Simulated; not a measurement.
Entries from a set of simulations; values are calculated unless marked as measured. Some values are withheld and marked by numbers in brackets.

**Which settings matter for the resistivity of Ag (Fm-3m)**

The structure is cubic, space group Fm-3m (No. 225). Conventional cell: a = 4.151 Å, b = 4.151 Å, c = 4.151 Å, α = 90.00°, β = 90.00°, γ = 90.00°. Nearest to Ag lie 12 Ag at 2.94 Å.

```xyz
1
Lattice="0.0000 2.0754 2.0754 2.0754 0.0000 2.0754 2.0754 2.0754 0.0000" Properties=species:S:1:pos:R:3 pbc="T T T"
Ag    0.0000    0.0000    0.0000
```

- method: DFT PBE, scalar-relativistic, plane waves, PAW
- program: unnamed code
- settings of one run: cutoff 420 eV, 15×15×15 k-mesh, Methfessel-Paxton occupations, smearing width 0.2 eV, 16×16×16 scattering mesh, 3×3×3 q-mesh
- cost: 16 runs, 9.7 min in all on 4 threads of Intel Xeon Platinum 8488C (Sapphire Rapids), shared host (the runs of this entry)
- notes: The Sommerfeld coefficient follows from γ = (π²/3) k_B² N(E_F)(1 + λ) with both spins counted, 0.746 with the factor and 0.652 without (mJ/(mol K²), run with k mesh 15×15×15). In the run quoted no mode is imaginary at the wavevectors of the 3×3×3 mesh; another run of the session found or stopped at an imaginary mode. Only scattering by harmonic phonons counts; impurities, grain boundaries and thermal expansion are left out.
- run: PBE, q 3×3×3, k 15×15×15, scattering 16×16×16 (k mesh 15×15×15)
- coupling constant λ: 0.144
- log mean phonon energy ħω_log: 11.6 meV
- states at the Fermi level: 0.138 states/eV/spin/cell
- resistivity at 300 K: [1]
- Drude plasma energy: 8.96 eV
- resistivity times mean free path: 8.68 × 10⁻¹⁶ Ω m²
- Hall coefficient at 300 K: -8.3 × 10⁻¹¹ m³/C
- change between its two finest scattering meshes: λ 3 %
- time of that run: 85 s

**Question.** What are the withheld values?

[1] resistivity at 300 K (Ag (Fm-3m)): 1.93 μΩ cm. The high-temperature form ρ = 2π k_B T λ_tr/(ħ ε₀ ω_p²) gives 2.02 μΩ cm along x at 300 K, against 1.93 from the Boltzmann equation.

[Logs are printed without paths, hosts, clocks, repeated set-up lines and the standing remarks that a program may print on its own settings, such as how far it seeks lower states.]

[Hosts, paths, dates, database ids (printed as entryN), source tags and the programs' standing remarks are cut or masked in the printed files.]
